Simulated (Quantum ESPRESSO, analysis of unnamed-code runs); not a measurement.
Records of electronic-structure calculations.

**Vibrations at N_Cl in AlClO (Pmmn) from displaced atoms (Quantum ESPRESSO)**

The cell holds 48 atoms: 16 Al, 15 Cl, 16 O and 1 N. Its edges and angles: a = 9.618 Å, b = 9.618 Å, c = 8.298 Å, α = 90.0°, β = 90.0°, γ = 81.5°. It derives from AlClO. Nearest the centre at fractional (0.500, 0.500, 0.699): N41 at 0.15 Å, Al14 at 1.84 Å, Al25 at 1.85 Å, O47 at 3.02 Å, O22 at 3.20 Å, O45 at 3.20 Å, Cl18 at 3.21 Å, O33 at 3.21 Å. The cell carries charge −2.

| Item | Value |
| --- | --- |
| method | Quantum ESPRESSO plane-wave DFT, PBEsol, GBRV 1.5 PBEsol potentials; relaxation of all atoms of a defect supercell at fixed charge in a uniform background (and 2 further levels or steps) |
| program | Quantum ESPRESSO 7.5 and analysis of the unnamed code runs 0.2.0 |
| settings of one run | cutoff 612.256 eV, 136 bands, valence N: 5.0, Cl: 7.0, O: 6.0, Al: 3.0 e, potential kinds N: us, Cl: us, O: us, Al: us |
| cost | 19 runs, 15 min in all on 4 MPI ranks of Arm Neoverse V2, shared host (the runs of this entry) |
| notes | The cell carries charge −2 in a uniform background. The program’s warnings: negative rho. Limits: harmonic modes at zero temperature, one cell at the zone centre, and PBEsol’s own bond lengths, which move frequencies by a few per cent; hydrogen in a bridge or a short hydrogen bond is strongly anharmonic, and modes on the outer displaced atoms depend on the cut. |
| atoms displaced | 3 |
| highest modes | 918, 817, 430, 338 cm⁻¹ |
| highest mode lies on | N41, share 0.71 |

The highest mode lies at 918 cm⁻¹, with a share of 0.71 on N41. In the relaxed cell the nearest neighbours of N41 are Al14 at 1.74 Å, Al25 at 1.74 Å and O47 at 2.86 Å.

[Hosts, paths, dates, database ids (printed as entryN), source tags and the programs' standing remarks are cut or masked in the printed files.]
